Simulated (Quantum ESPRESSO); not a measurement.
# Cr2CuO4: which magnetic order is lowest, part 2 of 3

Does Cr2CuO4 prefer parallel or opposed moments?

Quantum ESPRESSO 7.5; PBE with U = 3.5 eV on Cr d and U = 6 eV on Cu d (ortho-atomic projectors); plane waves with GBRV 1.5 PBE potentials, no spin-orbit coupling.

So far, absolute magnetization (μB): step 2 (run 1 (ferro ++++++)) 14.3.

**3. Run 2, typed as antiferro +−+−+−**

Input file pw.in:

```
&CONTROL
  calculation = 'scf'
  prefix = 'pwscf'
  outdir = './tmp'
  pseudo_dir = './pseudo'
  disk_io = 'nowf'
/
&SYSTEM
  ibrav = 0
  celldm(1) = 8
  nat = 14
  ntyp = 5
  ecutwfc = 40
  ecutrho = 280
  nbnd = 90
  occupations = 'smearing'
  smearing = 'fd'
  degauss = 0.00734986
  nspin = 2
  starting_magnetization(1) = 0.2143
  starting_magnetization(2) = -0.2143
  starting_magnetization(3) = 0.0526
  starting_magnetization(4) = -0.0526
  starting_magnetization(5) = 0
/
&ELECTRONS
  conv_thr = 2.8d-08
  electron_maxstep = 150
  mixing_beta = 0.3
/
ATOMIC_SPECIES
Cr1    51.9961 cr_pbe_v1.5.uspp.F.UPF
Cr2    51.9961 cr_pbe_v1.5.uspp.F.UPF
Cu1    63.5460 cu_pbe_v1.2.uspp.F.UPF
Cu2    63.5460 cu_pbe_v1.2.uspp.F.UPF
O      15.9990 o_pbe_v1.2.uspp.F.UPF
CELL_PARAMETERS alat
  -0.7120369929707    0.7120369929707    0.9189147604641
   0.7120369929707   -0.7120369929707    0.9189147604641
   0.7120369929707    0.7120369929707   -0.9189147604641
ATOMIC_POSITIONS crystal
Cr1     0.8750000000    0.1250000000    0.7500000000
Cr2     0.8750000000    0.6250000000    0.7500000000
Cr1     0.3750000000    0.1250000000    0.2500000000
Cr2     0.8750000000    0.1250000000    0.2500000000
Cu1     0.5000000000    0.5000000000    0.0000000000
Cu2     0.2500000000    0.7500000000    0.5000000000
O       0.6636700000    0.3787400000    0.2849300000
O       0.1287400000    0.3438100000    0.2150700000
O       0.0938100000    0.3787400000    0.7150700000
O       0.1287400000    0.9136700000    0.7849300000
O       0.0863300000    0.8712600000    0.2150700000
O       0.6212600000    0.3363300000    0.7150700000
O       0.6561900000    0.8712600000    0.7849300000
O       0.6212600000    0.9061900000    0.2849300000
K_POINTS automatic
6 6 6 0 0 0
HUBBARD {ortho-atomic}
U Cr1-3d 3.5000
U Cr2-3d 3.5000
U Cu1-3d 6.0000
U Cu2-3d 6.0000
```

The run is started by

```console
$ OMP_NUM_THREADS=1 mpirun -n 8 pw.x -nk 8 -in pw.in > pw.out
```

The program printed:

```text
[banner, memory and clock lines left out]
Program PWSCF v.7.5 starts

     Message from routine setup:
     using ibrav=0 with symmetry is DISCOURAGED, use correct ibrav instead

     bravais-lattice index     =            0
     lattice parameter (alat)  =       8.0000  a.u.
     unit-cell volume          =     954.1360 (a.u.)^3
     number of atoms/cell      =           14
     number of atomic types    =            5
     number of electrons       =       142.00
     number of Kohn-Sham states=           90
     kinetic-energy cutoff     =      40.0000  Ry
     charge density cutoff     =     280.0000  Ry
     scf convergence threshold =      2.8E-08
     mixing beta               =       0.3000
     number of iterations used =            8  plain     mixing
     Exchange-correlation= SLA  PW   PBE  PBE
                           (   1   4   3   4   0   0   0)
     Hubbard projectors: ortho-atomic
     Hubbard parameters of DFT+U (Dudarev formulation) in eV:
     U(Cr1-3d) =  3.5000
     U(Cr2-3d) =  3.5000
     U(Cu1-3d) =  6.0000
     U(Cu2-3d) =  6.0000

     Internal variables: lda_plus_u =T, lda_plus_u_kind = 0

     Internal variables: orbital_resolved =F, hub_pot_fix =F, apply_U = F

     celldm(1)=   8.000000  celldm(2)=   0.000000  celldm(3)=   0.000000
     celldm(4)=   0.000000  celldm(5)=   0.000000  celldm(6)=   0.000000

     crystal axes: (cart. coord. in units of alat)
               a(1) = (  -0.712037   0.712037   0.918915 )
               a(2) = (   0.712037  -0.712037   0.918915 )
               a(3) = (   0.712037   0.712037  -0.918915 )

     reciprocal axes: (cart. coord. in units 2 pi/alat)
               b(1) = (  0.000000  0.702211  0.544120 )
               b(2) = (  0.702211  0.000000  0.544120 )
               b(3) = (  0.702211  0.702211  0.000000 )

     PseudoPot. # 1 for Cr read from file:
     cr_pbe_v1.5.uspp.F.UPF
     Pseudo is Ultrasoft + core correction, Zval = 14.0

     PseudoPot. # 2 for Cr read from file:
     cr_pbe_v1.5.uspp.F.UPF
     Pseudo is Ultrasoft + core correction, Zval = 14.0

     PseudoPot. # 3 for Cu read from file:
     cu_pbe_v1.2.uspp.F.UPF
     Pseudo is Ultrasoft + core correction, Zval = 19.0

     PseudoPot. # 4 for Cu read from file:
     cu_pbe_v1.2.uspp.F.UPF
     Pseudo is Ultrasoft + core correction, Zval = 19.0

     PseudoPot. # 5 for O  read from file:
     o_pbe_v1.2.uspp.F.UPF
     Pseudo is Ultrasoft + core correction, Zval =  6.0

     atomic species   valence    mass     pseudopotential
     Cr1              14.00    51.99610     Cr( 1.00)
     Cr2              14.00    51.99610     Cr( 1.00)
     Cu1              19.00    63.54600     Cu( 1.00)
     Cu2              19.00    63.54600     Cu( 1.00)
     O                 6.00    15.99900     O ( 1.00)

     Starting magnetic structure
     atomic species   magnetization
     Cr1             0.214
     Cr2            -0.214
     Cu1             0.053
     Cu2            -0.053
     O               0.000

      4 Sym. Ops. (no inversion) found

   Cartesian axes

     site n.     atom                  positions (alat units)
         1        Cr1    tau(   1) = (  -0.0000000   1.0680555   0.2297287  )
         2        Cr2    tau(   2) = (   0.3560185   0.7120370   0.6891861  )
         3        Cr1    tau(   3) = (   0.0000000   0.3560185   0.2297287  )
         4        Cr2    tau(   4) = (  -0.3560185   0.7120370   0.6891861  )
         5        Cu1    tau(   5) = (   0.0000000   0.0000000   0.9189148  )
         6        Cu2    tau(   6) = (   0.7120370  -0.0000000   0.4594574  )
         7        O      tau(   7) = (   0.0000000   0.4057614   0.6960596  )
         8        O      tau(   8) = (   0.3062756  -0.0000000   0.2366022  )
         9        O      tau(   9) = (   0.7120370   0.3062756  -0.2228552  )
        10        O      tau(  10) = (   1.1177984  -0.0000000   0.2366022  )
        11        O      tau(  11) = (   0.7120370  -0.4057614   0.6823126  )
        12        O      tau(  12) = (   0.3062756   0.7120370   0.2228552  )
        13        O      tau(  13) = (   0.7120370   0.4057614   0.6823126  )
        14        O      tau(  14) = (   0.4057614   0.0000000   1.1417700  )

     number of k points=    46  Fermi-Dirac smearing, width (Ry)=  0.0073
                       cart. coord. in units 2pi/alat
        k(    1) = (   0.0000000   0.0000000   0.0000000), wk =   0.0046296
        k(    2) = (   0.1170351   0.1170351   0.0000000), wk =   0.0185185
        k(    3) = (   0.2340702   0.2340702   0.0000000), wk =   0.0185185
        k(    4) = (  -0.3511054  -0.3511054   0.0000000), wk =   0.0092593
        k(    5) = (   0.1170351   0.0000000   0.0906867), wk =   0.0185185
        [... 41 further k-points ...]

     Dense  grid:    75511 G-vectors     FFT dimensions: (  60,  60,  60)

     Smooth grid:    32577 G-vectors     FFT dimensions: (  45,  45,  45)

     Check: negative core charge=   -0.000007
     Generating pointlists ...
     new r_m :   0.1935 (alat units)  1.5476 (a.u.) for type    1
     new r_m :   0.1935 (alat units)  1.5476 (a.u.) for type    2
     new r_m :   0.1910 (alat units)  1.5277 (a.u.) for type    3
[...]
Tr[ns(  6)] (up, down, total) =   3.00000  5.00000  8.00000
     Atomic magnetic moment for atom   6 =  -2.00000
     [... lines left out ...]
     Number of occupied Hubbard levels =   29.6000

     Atomic wfc used for Hubbard projectors are orthogonalized

     Starting wfcs are   98 randomized atomic wfcs

     Self-consistent Calculation

     iteration #  1     ecut=    40.00 Ry     beta= 0.30
     Davidson diagonalization with overlap
     ethr =  1.00E-02,  avg # of iterations =  3.0

     =================== HUBBARD OCCUPATIONS ===================
     ------------------------ ATOM    1 ------------------------
     Tr[ns(  1)] (up, down, total) =   3.54046  0.38788  3.92834
     Atomic magnetic moment for atom   1 =   3.15258
     [... lines left out ...]
     ------------------------ ATOM    2 ------------------------
     Tr[ns(  2)] (up, down, total) =   0.38785  3.54068  3.92853
     Atomic magnetic moment for atom   2 =  -3.15283
     [... lines left out ...]
     ------------------------ ATOM    3 ------------------------
     Tr[ns(  3)] (up, down, total) =   3.54046  0.38788  3.92834
     Atomic magnetic moment for atom   3 =   3.15258
     [... lines left out ...]
     ------------------------ ATOM    4 ------------------------
     Tr[ns(  4)] (up, down, total) =   0.38785  3.54068  3.92853
     Atomic magnetic moment for atom   4 =  -3.15283
     [... lines left out ...]
     ------------------------ ATOM    5 ------------------------
     Tr[ns(  5)] (up, down, total) =   4.74019  3.02201  7.76220
     Atomic magnetic moment for atom   5 =   1.71817
     [... lines left out ...]
     ------------------------ ATOM    6 ------------------------
     Tr[ns(  6)] (up, down, total) =   3.01470  4.73992  7.75462
     Atomic magnetic moment for atom   6 =  -1.72522
     [... lines left out ...]
     Number of occupied Hubbard levels =   31.2306

     negative rho (up, down):  2.392E-03 2.392E-03

     total energy              =   -1764.07790372 Ry
     estimated scf accuracy    <      10.86946895 Ry

     total magnetization       =    -0.01 Bohr mag/cell
     absolute magnetization    =    16.46 Bohr mag/cell

     iteration #  2     ecut=    40.00 Ry     beta= 0.30
     Davidson diagonalization with overlap
     ethr =  7.65E-03,  avg # of iterations =  3.0

     negative rho (up, down):  3.909E-03 3.909E-03

     total energy              =   -1766.95547895 Ry
     estimated scf accuracy    <       6.60787614 Ry

     total magnetization       =     0.00 Bohr mag/cell
     absolute magnetization    =    11.06 Bohr mag/cell

     [... further iterations left out ...]

     iteration # 18     ecut=    40.00 Ry     beta= 0.30
     Davidson diagonalization with overlap
     ethr =  3.50E-11,  avg # of iterations =  2.0

     negative rho (up, down):  1.061E-02 1.061E-02

     total energy              =   -1767.65118781 Ry
     estimated scf accuracy    <       0.00000003 Ry

     total magnetization       =    -0.00 Bohr mag/cell
     absolute magnetization    =    14.14 Bohr mag/cell

     iteration # 19     ecut=    40.00 Ry     beta= 0.30
     Davidson diagonalization with overlap
     ethr =  2.41E-11,  avg # of iterations =  2.0

     negative rho (up, down):  1.061E-02 1.061E-02

     Magnetic moment per site  (integrated on atomic sphere of radius R)
     atom   1 (R=0.193)  charge= 10.9047  magn=  2.4476
     atom   2 (R=0.193)  charge= 10.9047  magn= -2.4476
     atom   3 (R=0.193)  charge= 10.9047  magn=  2.4476
     atom   4 (R=0.193)  charge= 10.9047  magn= -2.4476
     atom   5 (R=0.191)  charge= 16.4168  magn=  0.7311
     atom   6 (R=0.191)  charge= 16.4168  magn= -0.7311
     atom   7 (R=0.191)  charge=  5.4626  magn=  0.0506
     atom   8 (R=0.191)  charge=  5.4626  magn= -0.0506
     atom   9 (R=0.191)  charge=  5.4626  magn=  0.0506
     atom  10 (R=0.191)  charge=  5.4626  magn= -0.0506
     atom  11 (R=0.191)  charge=  5.4647  magn= -0.0294
     atom  12 (R=0.191)  charge=  5.4647  magn=  0.0294
     atom  13 (R=0.191)  charge=  5.4647  magn= -0.0294
     atom  14 (R=0.191)  charge=  5.4647  magn=  0.0294

     End of self-consistent calculation

     =================== HUBBARD OCCUPATIONS ===================
     ------------------------ ATOM    1 ------------------------
     Tr[ns(  1)] (up, down, total) =   3.56137  0.58885  4.15022
     Atomic magnetic moment for atom   1 =   2.97253
     [... lines left out ...]
     ------------------------ ATOM    2 ------------------------
     Tr[ns(  2)] (up, down, total) =   0.58885  3.56138  4.15023
     Atomic magnetic moment for atom   2 =  -2.97253
     [... lines left out ...]
     ------------------------ ATOM    3 ------------------------
     Tr[ns(  3)] (up, down, total) =   3.56137  0.58885  4.15022
     Atomic magnetic moment for atom   3 =   2.97253
     [... lines left out ...]
     ------------------------ ATOM    4 ------------------------
     Tr[ns(  4)] (up, down, total) =   0.58885  3.56138  4.15023
     Atomic magnetic moment for atom   4 =  -2.97253
     [... lines left out ...]
     ------------------------ ATOM    5 ------------------------
     Tr[ns(  5)] (up, down, total) =   4.94401  4.20423  9.14824
     Atomic magnetic moment for atom   5 =   0.73978
     [... lines left out ...]
     ------------------------ ATOM    6 ------------------------
     Tr[ns(  6)] (up, down, total) =   4.20423  4.94401  9.14824
     Atomic magnetic moment for atom   6 =  -0.73978
     [... lines left out ...]
     Number of occupied Hubbard levels =   34.8974

     [... lines left out ...]
     the Fermi energy is    11.3878 ev

!    total energy              =   -1767.65118791 Ry
     estimated scf accuracy    <       0.00000002 Ry
     smearing contrib. (-TS)   =      -0.00009645 Ry
     internal energy E=F+TS    =   -1767.65109146 Ry

     The total energy is F=E-TS. E is the sum of the following terms:
     one-electron contribution =   -1022.93420115 Ry
     hartree contribution      =     586.41814618 Ry
     xc contribution           =    -226.66349742 Ry
     ewald contribution        =   -1105.09947664 Ry
     Hubbard energy            =       0.62793757 Ry

     total magnetization       =    -0.00 Bohr mag/cell
     absolute magnetization    =    14.14 Bohr mag/cell

     convergence has been achieved in  19 iterations
```

Wall time 7.4 min (8 MPI ranks of Arm Neoverse N1, shared host); peak memory 2 GiB; 59 min of CPU time.

Spin moment in the atom's sphere by atom:

| atom | spin moment in the atom's sphere (μB) |
| --- | --- |
| Cr1 | 2.45 |
| Cr2 | -2.45 |
| Cr3 | 2.45 |
| Cr4 | -2.45 |
| Cu5 | 0.73 |
| Cu6 | -0.73 |
| O7 | 0.05 |
| O8 | -0.05 |
| O9 | 0.05 |
| O10 | -0.05 |
| O11 | -0.03 |
| O12 | 0.03 |
| O13 | -0.03 |
| O14 | 0.03 |

Read from the output:

- smearing term TS: 0.001312 eV
- magnetization: 0 μB
- absolute magnetization: 14.14 μB
- final state: antiferromagnetic

**4. Start 3: antiferro ++−−+−**

Edit pw.in of step 3 so:

```diff
@@ -42,4 +42,4 @@
 Cr1     0.8750000000    0.1250000000    0.7500000000
-Cr2     0.8750000000    0.6250000000    0.7500000000
-Cr1     0.3750000000    0.1250000000    0.2500000000
+Cr1     0.8750000000    0.6250000000    0.7500000000
+Cr2     0.3750000000    0.1250000000    0.2500000000
 Cr2     0.8750000000    0.1250000000    0.2500000000
```

The program printed:

```text
     [... lines left out ...]
Program PWSCF v.7.5 starts
     [... lines left out ...]
     number of atoms/cell      =           14
     [... lines left out ...]
     number of electrons       =       142.00
     number of Kohn-Sham states=           90
     kinetic-energy cutoff     =      40.0000  Ry
     charge density cutoff     =     280.0000  Ry
     scf convergence threshold =      2.8E-08
     [... lines left out ...]
      2 Sym. Ops. (no inversion) found
     [... lines left out ...]
     number of k points=    68  Fermi-Dirac smearing, width (Ry)=  0.0073
     [... lines left out ...]
     iteration # 20     ecut=    40.00 Ry     beta= 0.30
     [... lines left out ...]
     Magnetic moment per site  (integrated on atomic sphere of radius R)
     atom   1 (R=0.193)  charge= 10.9065  magn=  2.4518
     atom   2 (R=0.193)  charge= 10.9065  magn=  2.4518
     atom   3 (R=0.193)  charge= 10.9065  magn= -2.4518
     atom   4 (R=0.193)  charge= 10.9065  magn= -2.4518
     atom   5 (R=0.191)  charge= 16.4137  magn=  0.7391
     atom   6 (R=0.191)  charge= 16.4137  magn= -0.7391
     atom   7 (R=0.191)  charge=  5.4642  magn=  0.0471
     atom   8 (R=0.191)  charge=  5.4649  magn= -0.0317
     atom   9 (R=0.191)  charge=  5.4649  magn=  0.0317
     atom  10 (R=0.191)  charge=  5.4642  magn= -0.0471
     atom  11 (R=0.191)  charge=  5.4649  magn= -0.0317
     atom  12 (R=0.191)  charge=  5.4649  magn=  0.0317
     atom  13 (R=0.191)  charge=  5.4642  magn= -0.0471
     atom  14 (R=0.191)  charge=  5.4642  magn=  0.0471
     [... lines left out ...]
     Tr[ns(  1)] (up, down, total) =   3.56345  0.58507  4.14852
     [... lines left out ...]
     Tr[ns(  2)] (up, down, total) =   3.56345  0.58507  4.14852
     [... lines left out ...]
     Tr[ns(  3)] (up, down, total) =   0.58507  3.56345  4.14853
     [... lines left out ...]
     Tr[ns(  4)] (up, down, total) =   0.58507  3.56345  4.14853
     [... lines left out ...]
     Tr[ns(  5)] (up, down, total) =   4.94498  4.19685  9.14183
     [... lines left out ...]
     Tr[ns(  6)] (up, down, total) =   4.19685  4.94498  9.14183
     [... lines left out ...]
     the Fermi energy is    11.3814 ev
!    total energy              =   -1767.64197413 Ry
     estimated scf accuracy    <       0.00000001 Ry
     smearing contrib. (-TS)   =      -0.00010510 Ry
     [... lines left out ...]
     total magnetization       =    -0.00 Bohr mag/cell
     absolute magnetization    =    14.16 Bohr mag/cell
     convergence has been achieved in  20 iterations
```

Wall time 11 min (8 MPI ranks); peak memory 2.3 GiB; 86 min of CPU time.

Spin moment in the atom's sphere by atom:

| atom | spin moment in the atom's sphere (μB) |
| --- | --- |
| Cr1 | 2.45 |
| Cr2 | 2.45 |
| Cr3 | -2.45 |
| Cr4 | -2.45 |
| Cu5 | 0.74 |
| Cu6 | -0.74 |
| O7 | 0.05 |
| O8 | -0.03 |
| O9 | 0.03 |
| O10 | -0.05 |
| O11 | -0.03 |
| O12 | 0.03 |
| O13 | -0.05 |
| O14 | 0.05 |

Read from the output:

* smearing term TS: 0.001430 eV
* magnetization: 0 μB
* absolute magnetization: 14.16 μB
* final state: antiferromagnetic

**5. Start 4: ferri ++++−−**

Input file pw.in:

```
&CONTROL
  calculation = 'scf'
  prefix = 'pwscf'
  outdir = './tmp'
  pseudo_dir = './pseudo'
  disk_io = 'nowf'
/
&SYSTEM
  ibrav = 0
  celldm(1) = 8
  nat = 14
  ntyp = 3
  ecutwfc = 40
  ecutrho = 280
  nbnd = 95
  occupations = 'smearing'
  smearing = 'fd'
  degauss = 0.00734986
  nspin = 2
  starting_magnetization(1) = 0.2143
  starting_magnetization(2) = -0.0526
  starting_magnetization(3) = 0
/
&ELECTRONS
  conv_thr = 2.8d-08
  electron_maxstep = 150
  mixing_beta = 0.3
/
ATOMIC_SPECIES
Cr     51.9961 cr_pbe_v1.5.uspp.F.UPF
Cu     63.5460 cu_pbe_v1.2.uspp.F.UPF
O      15.9990 o_pbe_v1.2.uspp.F.UPF
CELL_PARAMETERS alat
  -0.7120369929707    0.7120369929707    0.9189147604641
   0.7120369929707   -0.7120369929707    0.9189147604641
   0.7120369929707    0.7120369929707   -0.9189147604641
ATOMIC_POSITIONS crystal
Cr      0.8750000000    0.1250000000    0.7500000000
Cr      0.8750000000    0.6250000000    0.7500000000
Cr      0.3750000000    0.1250000000    0.2500000000
Cr      0.8750000000    0.1250000000    0.2500000000
Cu      0.5000000000    0.5000000000    0.0000000000
Cu      0.2500000000    0.7500000000    0.5000000000
O       0.6636700000    0.3787400000    0.2849300000
O       0.1287400000    0.3438100000    0.2150700000
O       0.0938100000    0.3787400000    0.7150700000
O       0.1287400000    0.9136700000    0.7849300000
O       0.0863300000    0.8712600000    0.2150700000
O       0.6212600000    0.3363300000    0.7150700000
O       0.6561900000    0.8712600000    0.7849300000
O       0.6212600000    0.9061900000    0.2849300000
K_POINTS automatic
6 6 6 0 0 0
HUBBARD {ortho-atomic}
U Cr-3d 3.5000
U Cu-3d 6.0000
```

The program printed:

```text
     [... lines left out ...]
Program PWSCF v.7.5 starts
     [... lines left out ...]
     number of atoms/cell      =           14
     [... lines left out ...]
     number of electrons       =       142.00
     number of Kohn-Sham states=           95
     kinetic-energy cutoff     =      40.0000  Ry
     charge density cutoff     =     280.0000  Ry
     scf convergence threshold =      2.8E-08
     [... lines left out ...]
     16 Sym. Ops., with inversion, found ( 8 have fractional translation)
     [... lines left out ...]
     number of k points=    30  Fermi-Dirac smearing, width (Ry)=  0.0073
     [... lines left out ...]
     iteration # 15     ecut=    40.00 Ry     beta= 0.30
     [... lines left out ...]
     Magnetic moment per site  (integrated on atomic sphere of radius R)
     atom   1 (R=0.193)  charge= 10.9081  magn=  2.4734
     atom   2 (R=0.193)  charge= 10.9081  magn=  2.4734
     atom   3 (R=0.193)  charge= 10.9081  magn=  2.4734
     atom   4 (R=0.193)  charge= 10.9081  magn=  2.4734
     atom   5 (R=0.191)  charge= 16.4300  magn= -0.6989
     atom   6 (R=0.191)  charge= 16.4300  magn= -0.6989
     atom   7 (R=0.191)  charge=  5.4618  magn= -0.0681
     atom   8 (R=0.191)  charge=  5.4618  magn= -0.0681
     atom   9 (R=0.191)  charge=  5.4618  magn= -0.0681
     atom  10 (R=0.191)  charge=  5.4618  magn= -0.0681
     atom  11 (R=0.191)  charge=  5.4618  magn= -0.0681
     atom  12 (R=0.191)  charge=  5.4618  magn= -0.0681
     atom  13 (R=0.191)  charge=  5.4618  magn= -0.0681
     atom  14 (R=0.191)  charge=  5.4618  magn= -0.0681
     [... lines left out ...]
     Tr[ns(  1)] (up, down, total) =   3.57434  0.57305  4.14738
     [... lines left out ...]
     Tr[ns(  2)] (up, down, total) =   3.57434  0.57305  4.14738
     [... lines left out ...]
     Tr[ns(  3)] (up, down, total) =   3.57434  0.57305  4.14738
     [... lines left out ...]
     Tr[ns(  4)] (up, down, total) =   3.57434  0.57305  4.14738
     [... lines left out ...]
     Tr[ns(  5)] (up, down, total) =   4.23152  4.94235  9.17387
     [... lines left out ...]
     Tr[ns(  6)] (up, down, total) =   4.23152  4.94235  9.17387
     [... lines left out ...]
     the Fermi energy is    11.4536 ev
!    total energy              =   -1767.64978902 Ry
     estimated scf accuracy    <       0.00000003 Ry
     smearing contrib. (-TS)   =      -0.00020038 Ry
     [... lines left out ...]
     total magnetization       =    10.00 Bohr mag/cell
     absolute magnetization    =    14.19 Bohr mag/cell
     convergence has been achieved in  15 iterations
```

The job ended after 3.9 min (8 MPI ranks; peak memory 1.7 GiB).

This step gave:

```
smearing term TS       : 0.002726 eV
magnetization          : 10 μB
absolute magnetization : 14.19 μB
final state            : ferrimagnetic
largest moment         : 2.473 μB
```

(Continued in part 3 of 3.)

[Logs and program files are shortened in this print: banners, set-up blocks, solver, clock and traceback lines can be left out without a mark of their own.]

[Logs are printed without paths, hosts, clocks, repeated set-up lines and the standing remarks that a program may print on its own settings, such as how far it seeks lower states.]

[Hosts, paths, dates, database ids (printed as entryN), source tags and the programs' standing remarks are cut or masked in the printed files.]

[Where a cell is said to come from a database of computed structures, the database is the Materials Project.]
